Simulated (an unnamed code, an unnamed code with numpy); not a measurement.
# Band extrema and thermoelectric coefficients of SrC2, part 2 of 2

How do electrons and holes move in SrC2? Find the band edges, their curvature and the transport coefficients against doping.

unnamed code; DFT PBEsol, scalar-relativistic, plane waves, PAW; PAW set soft_1.

So far, gap on the ground-state mesh (eV): step 2 (a first look on a coarse mesh) 1.82; step 3 (relaxing the atoms, k-mesh 10×10×10, smearing width 0.02 eV) 1.55; step 7 (k-mesh 10×10×10, smearing width 0.01 eV, other band count) 1.55.

## Step 8: Boltzmann transport at constant relaxation time

Boltzmann transport with one relaxation time: doping only moves the chemical potential, and τ drops out of the Seebeck and Hall coefficients.

This step: DFT PBEsol, scalar-relativistic, plane waves, PAW; PAW set soft_1 (unnamed code with numpy post-processing).

Numbers from this step:

```yaml
hole_density_of_states_mass_at_300_k: 5.14 m_e, all valleys
electron_density_of_states_mass_at_300_k: 0.883 m_e, all valleys; rough where light
gap_used: 1.548 eV
```

Rigid bands, constant relaxation time; rows that the mesh does not resolve are left out; y agrees with x. Transport, by row, the first 40 of 48 rows:

| T (K) | doping (cm^-3, + holes) | mu - E_VBM (eV) | S x (uV/K) | S z (uV/K) | sigma/tau x (1/(Ω m s)) | sigma/tau z (1/(Ω m s)) | kappa_e/tau x (W/(m K s)) | kappa_e/tau z (W/(m K s)) | S² sigma/tau x (W/(m K² s)) | S² sigma/tau z (W/(m K² s)) | R_H, B along z (cm³/C) | Lorenz number (1e-8 V²/K²) | conductivity mass (m_e) | minority/majority carriers | mean S with tau ~ 1/DOS (uV/K) |
| --- | --- | --- | --- | --- | --- | --- | --- | --- | --- | --- | --- | --- | --- | --- | --- |
| 300 | -1.00e21 | 1.94 | -27.7 | -27.7 | 4.54e19 | 7.25e19 | 3.27e14 | 5.23e14 | 3.47e10 | 5.57e10 | -0.00422 | 2.4 | 0.518 | 7.60e-34 | -17.3 |
| 300 | -3.00e20 | 1.725 | -59.4 | -59.1 | 1.40e19 | 2.28e19 | 9.70e13 | 1.57e14 | 4.94e10 | 7.96e10 | -0.0141 | 2.3 | 0.499 | 1.00e-29 | -38.9 |
| 300 | -1.00e20 | 1.628 | -111.2 | -114.8 | 4.80e18 | 7.66e18 | 3.05e13 | 4.82e13 | 5.94e10 | 1.01e11 | -0.0418 | 2.11 | 0.49 | 1.30e-27 | -82.2 |
| 300 | -3.00e19 | 1.57 | -193.3 | -199.2 | 1.48e18 | 2.27e18 | 8.61e12 | 1.34e13 | 5.51e10 | 9.01e10 | -0.137 | 1.96 | 0.486 | 4.10e-26 | -155.9 |
| 300 | -1.00e19 | 1.533 | -280.7 | -287.2 | 4.96e17 | 7.54e17 | 2.79e12 | 4.33e12 | 3.91e10 | 6.21e10 | -0.409 | 1.89 | 0.484 | 5.10e-25 | -239.1 |
| 300 | -3.00e18 | 1.499 | -381.7 | -388.4 | 1.49e17 | 2.26e17 | 8.29e11 | 1.28e12 | 2.18e10 | 3.40e10 | -1.36 | 1.87 | 0.484 | 6.40e-24 | -338.3 |
| 300 | -1.00e18 | 1.47 | -475.6 | -482.4 | 4.99e16 | 7.52e16 | 2.75e11 | 4.26e11 | 1.13e10 | 1.75e10 | -4.08 | 1.86 | 0.483 | 6.00e-23 | -431.6 |
| 300 | -1.00e17 | 1.41 | -673.6 | -680.5 | 4.99e15 | 7.51e15 | 2.75e10 | 4.25e10 | 2.26e9 | 3.48e9 | -40.8 | 1.86 | 0.483 | 6.00e-21 | -629.4 |
| 300 | 1.00e17 | 0.2063 | 905.2 | 910.9 | 6.72e14 | 1.70e15 | 3.54e9 | 1.17e10 | 5.50e8 | 1.41e9 | 64.1 | 2.06 | 2.78 | 6.00e-21 | 857.1 |
| 300 | 1.00e18 | 0.1467 | 706.8 | 712.5 | 6.72e15 | 1.70e16 | 3.54e10 | 1.17e11 | 3.35e9 | 8.65e9 | 6.41 | 2.06 | 2.78 | 6.00e-23 | 658.7 |
| 300 | 3.00e18 | 0.1183 | 612.2 | 617.9 | 2.02e16 | 5.11e16 | 1.06e11 | 3.52e11 | 7.55e9 | 1.95e10 | 2.14 | 2.06 | 2.78 | 6.70e-24 | 564.1 |
| 300 | 1.00e19 | 0.087 | 508.6 | 514.5 | 6.72e16 | 1.70e17 | 3.55e11 | 1.17e12 | 1.74e10 | 4.51e10 | 0.641 | 2.06 | 2.78 | 6.00e-25 | 460.7 |
| 300 | 3.00e19 | 0.0579 | 414.3 | 420.6 | 2.02e17 | 5.10e17 | 1.07e12 | 3.54e12 | 3.46e10 | 9.03e10 | 0.214 | 2.07 | 2.78 | 6.50e-26 | 367 |
| 300 | 1.00e20 | 0.0247 | 311.9 | 319.8 | 6.72e17 | 1.70e18 | 3.59e12 | 1.20e13 | 6.54e10 | 1.73e11 | 0.064 | 2.1 | 2.78 | 5.40e-27 | 266.5 |
| 300 | 3.00e20 | -0.0096 | 221.1 | 233.3 | 2.02e18 | 5.06e18 | 1.10e13 | 3.72e13 | 9.87e10 | 2.76e11 | 0.0213 | 2.17 | 2.79 | 4.80e-28 | 180 |
| 300 | 1.00e21 | -0.0604 | 130.1 | 156.7 | 6.63e18 | 1.72e19 | 3.91e13 | 1.37e14 | 1.12e11 | 4.22e11 | 0.00635 | 2.36 | 2.78 | 2.00e-29 | 96.5 |
| 600 | -1.00e21 | 1.935 | -54.5 | -54.2 | 4.51e19 | 7.23e19 | 6.24e14 | 9.99e14 | 1.34e11 | 2.13e11 | -0.00422 | 2.3 | 0.52 | 5.00e-17 | -34.3 |
| 600 | -3.00e20 | 1.713 | -110.4 | -109.9 | 1.39e19 | 2.26e19 | 1.78e14 | 2.85e14 | 1.70e11 | 2.72e11 | -0.0141 | 2.12 | 0.503 | 1.20e-14 | -78.5 |
| 600 | -1.00e20 | 1.603 | -183.4 | -185.3 | 4.73e18 | 7.60e18 | 5.62e13 | 8.87e13 | 1.59e11 | 2.61e11 | -0.042 | 1.96 | 0.496 | 3.10e-13 | -144.9 |
| 600 | -3.00e19 | 1.521 | -278.1 | -281.4 | 1.44e18 | 2.28e18 | 1.63e13 | 2.56e13 | 1.11e11 | 1.80e11 | -0.139 | 1.89 | 0.493 | 5.00e-12 | -235.8 |
| 600 | -1.00e19 | 1.458 | -370 | -373.8 | 4.80e17 | 7.59e17 | 5.39e12 | 8.42e12 | 6.57e10 | 1.06e11 | -0.416 | 1.86 | 0.492 | 5.00e-11 | -326.3 |
| 600 | -3.00e18 | 1.394 | -472.8 | -476.7 | 1.44e17 | 2.28e17 | 1.61e12 | 2.52e12 | 3.22e10 | 5.17e10 | -1.39 | 1.85 | 0.491 | 5.80e-10 | -428.5 |
| 600 | -1.00e18 | 1.336 | -567.2 | -571.2 | 4.81e16 | 7.59e16 | 5.36e11 | 8.37e11 | 1.55e10 | 2.47e10 | -4.16 | 1.85 | 0.491 | 5.30e-9 | -522.7 |
| 600 | -1.00e17 | 1.217 | -765.5 | -769.5 | 4.81e15 | 7.59e15 | 5.36e10 | 8.37e10 | 2.82e9 | 4.49e9 | -41.6 | 1.85 | 0.491 | 5.30e-7 | -720.9 |
| 600 | 1.00e17 | 0.4702 | 987.3 | 1035 | 6.05e14 | 1.92e15 | 5.39e9 | 2.52e10 | 5.89e8 | 2.05e9 | 64 | 1.92 | 2.7 | 5.30e-7 | 954 |
| 600 | 1.00e18 | 0.3512 | 788.9 | 836.2 | 6.05e15 | 1.92e16 | 5.38e10 | 2.52e11 | 3.76e9 | 1.34e10 | 6.4 | 1.92 | 2.7 | 5.30e-9 | 755.7 |
| 600 | 3.00e18 | 0.2943 | 694.3 | 741.5 | 1.81e16 | 5.75e16 | 1.61e11 | 7.56e11 | 8.74e9 | 3.16e10 | 2.13 | 1.92 | 2.7 | 5.90e-10 | 661.1 |
| 600 | 1.00e19 | 0.2319 | 590.6 | 637.9 | 6.04e16 | 1.92e17 | 5.38e11 | 2.52e12 | 2.11e10 | 7.81e10 | 0.64 | 1.92 | 2.7 | 5.30e-11 | 557.4 |
| 600 | 3.00e19 | 0.1747 | 496.1 | 543.5 | 1.81e17 | 5.76e17 | 1.61e12 | 7.56e12 | 4.46e10 | 1.70e11 | 0.213 | 1.91 | 2.7 | 5.90e-12 | 463.1 |
| 600 | 1.00e20 | 0.1112 | 392.8 | 440.7 | 6.02e17 | 1.93e18 | 5.38e12 | 2.52e13 | 9.29e10 | 3.74e11 | 0.0639 | 1.91 | 2.7 | 5.20e-13 | 360.6 |
| 600 | 3.00e20 | 0.0506 | 299.5 | 348.6 | 1.79e18 | 5.83e18 | 1.61e13 | 7.54e13 | 1.61e11 | 7.08e11 | 0.0213 | 1.91 | 2.7 | 5.30e-14 | 269.4 |
| 600 | 1.00e21 | -0.0242 | 200.7 | 252.3 | 5.77e18 | 2.01e19 | 5.30e13 | 2.49e14 | 2.32e11 | 1.28e12 | 0.00635 | 1.87 | 2.67 | 3.80e-15 | 177.2 |
| 900 | -1.00e21 | 1.926 | -79.5 | -78.7 | 4.48e19 | 7.17e19 | 8.90e14 | 1.41e15 | 2.83e11 | 4.44e11 | -0.00422 | 2.2 | 0.524 | 2.90e-11 | -51.5 |
| 900 | -3.00e20 | 1.692 | -150.1 | -149.5 | 1.38e19 | 2.23e19 | 2.52e14 | 4.02e14 | 3.12e11 | 4.99e11 | -0.0141 | 2.01 | 0.507 | 1.90e-9 | -112.3 |
| 900 | -1.00e20 | 1.562 | -231.8 | -232.4 | 4.67e18 | 7.51e18 | 8.09e13 | 1.28e14 | 2.51e11 | 4.06e11 | -0.0421 | 1.91 | 0.502 | 3.10e-8 | -189.1 |
| 900 | -3.00e19 | 1.453 | -330.4 | -331.7 | 1.41e18 | 2.26e18 | 2.38e13 | 3.75e13 | 1.54e11 | 2.49e11 | -0.14 | 1.86 | 0.499 | 4.30e-7 | -285.5 |
| 900 | -1.00e19 | 1.363 | -423.6 | -425.1 | 4.71e17 | 7.53e17 | 7.90e12 | 1.24e13 | 8.45e10 | 1.36e11 | -0.419 | 1.85 | 0.499 | 4.10e-6 | -377.9 |
| 900 | -3.00e18 | 1.268 | -526.8 | -528.4 | 1.41e17 | 2.26e17 | 2.37e12 | 3.73e12 | 3.92e10 | 6.31e10 | -1.4 | 1.85 | 0.498 | 4.60e-5 | -480.9 |
| 900 | -1.00e18 | 1.182 | -621.2 | -622.7 | 4.72e16 | 7.54e16 | 7.97e11 | 1.28e12 | 1.82e10 | 2.92e10 | -4.19 | 1.88 | 0.498 | 4.20e-4 | -575.3 |
| 900 | -1.00e17 | 1.006 | -807.2 | -794.8 | 4.93e15 | 7.92e15 | 1.67e11 | 4.85e11 | 3.21e9 | 5.00e9 | -39.9 | 5.12 | - | 0.039 | -769.3 |

Mean of the diagonal. Seebeck coefficient against p-type doping:

| p-type doping (cm^-3) | 300 K (μV/K) | 600 K (μV/K) | 900 K (μV/K) |
| --- | --- | --- | --- |
| 1.0e17 | 907 | 1003 | 585 |
| 1.0e18 | 709 | 805 | 841 |
| 3.0e18 | 614 | 710 | 752 |
| 1.0e19 | 510 | 606 | 649 |
| 3.0e19 | 416 | 512 | 554 |
| 1.0e20 | 315 | 409 | 451 |
| 3.0e20 | 225 | 316 | 357 |
| 1.0e21 | 139 | 218 | 255 |

The density of states has structure finer than the step of the table below, so its rows give means over 0.1 eV, whole bins alone (the curve runs from -1.5 to 3.04 eV). Peaks (eV: height): -1.00: 1.96, -0.20: 3.60.

Density of states against energy, zero at the valence-band maximum; means over each step:

energy (eV), density of states (states/eV/cell) and a bar:
```
     -1.4       3.36 ##############################
     -1.3       2.85 #########################
     -1.2       2.16 ###################
     -1.1       1.16 ##########
     -1.0       1.63 ###############
     -0.9       1.56 ##############
     -0.8       1.32 ############
     -0.7       1.51 #############
     -0.6       1.71 ###############
     -0.5       1.98 ##################
     -0.4       2.42 ######################
     -0.3       3.33 ##############################
     -0.2       3.29 #############################
     -0.1       1.50 #############
      0.0       0.36 ###
      0.1       0.00 
      0.2       0.00 
      0.3       0.00 
      0.4       0.00 
      0.5       0.00 
      0.6       0.00 
      0.7       0.00 
      0.8       0.00 
      0.9       0.00 
      1.0       0.00 
      1.1       0.00 
      1.2       0.00 
      1.3       0.00 
      1.4       0.00 
      1.5       0.00 
      1.6       0.07 #
      1.7       0.13 #
      1.8       0.18 ##
      1.9       0.21 ##
      2.0       0.24 ##
      2.1       0.28 ##
      2.2       0.31 ###
      2.3       0.35 ###
      2.4       0.38 ###
      2.5       0.41 ####
      2.6       0.44 ####
      2.7       0.47 ####
      2.8       0.51 #####
      2.9       0.54 #####
```

Settings: bands on 14×14×14 points, 1500 star functions (5 a point), sums on 81×81×99; no shift of the gap.

The thermal density-of-states mass of electrons, 0.88 mₑ, agrees with 0.89 mₑ from the curvature and the valley count.

## Step 9: Results

| Quantity | Value |
| --- | --- |
| gap | 1.548 eV, indirect |
| valence-band maximum | Γ–M at 0.76 |
| conduction-band minimum | X |
| electron masses (mₑ) | 0.35, 0.366, 1.36 |
| electron valleys | 2 |
| hole masses (mₑ) | 1.35, 4.22, 4.22 |
| hole valleys | 2 |
| Seebeck coefficient at 300 K, n-type 1e19 cm⁻³ (x, y, z) | -281, -281, -287 µV/K |
| Seebeck coefficient at 300 K, p-type 1e19 cm⁻³ (x, y, z) | 509, 509, 514 µV/K |

**Reading.** SrC2 has an indirect gap of 1.55 eV at this level, from Γ–M at 0.76 to X, with conductivity masses of 0.47 mₑ (from the curvature) for electrons and 2.5 mₑ for holes. The conduction valley is strongly anisotropic: its heaviest mass is 3.9 times its lightest. At 1e20 cm⁻³ and 300 K the power factor over τ is larger for holes, by a factor of 1.4; equal relaxation times are assumed, which favours heavy bands. Between 1e17 and 1e18 cm⁻³ the Seebeck coefficient of holes falls by 198 µV/K, the (k/e) ln 10 = 198 µV/K a decade of a non-degenerate gas. Semilocal functionals usually give gaps that are too small, and light masses that are too light along with them. Spin–orbit coupling is left out, which can shift and split bands of the heavier elements. The cell is held at the given size, where this functional leaves a pressure of -1.5 GPa; gaps, masses and elastic constants belong to that cell. The PAW files were made for PBE, whichever functional acts on the valence electrons.

Measured cost of this study's runs, whether or not they are used above (unnamed code, PBEsol, SrC2, 3 atoms, cutoff 420 eV), all on 4 threads of Arm Neoverse V2, shared host:

| run | k-mesh | dense mesh | runs | wall time |
| --- | --- | --- | --- | --- |
| SCF | 6×6×6 | – | 1 | 0.51 s |
| relaxation of atoms | 10×10×10 | – | 1 | 5.3 s |
| SCF, dense-mesh levels and bands, from a saved state | 10×10×10 | 14×14×14 | 1 | 3 s |
| SCF and states at listed k-points, from a saved state | 10×10×10 | – | 3 | 1.5 to 2.2 s each |

Each time is that of one step. Some steps read the files of earlier runs, which need not all be listed here.

[Launcher and loader lines and one remark on files are left out of these logs.]

[Logs are printed without paths, hosts, clocks, repeated set-up lines and the standing remarks that a program may print on its own settings, such as how far it seeks lower states.]

[Hosts, paths, dates, database ids (printed as entryN), source tags and the programs' standing remarks are cut or masked in the printed files.]
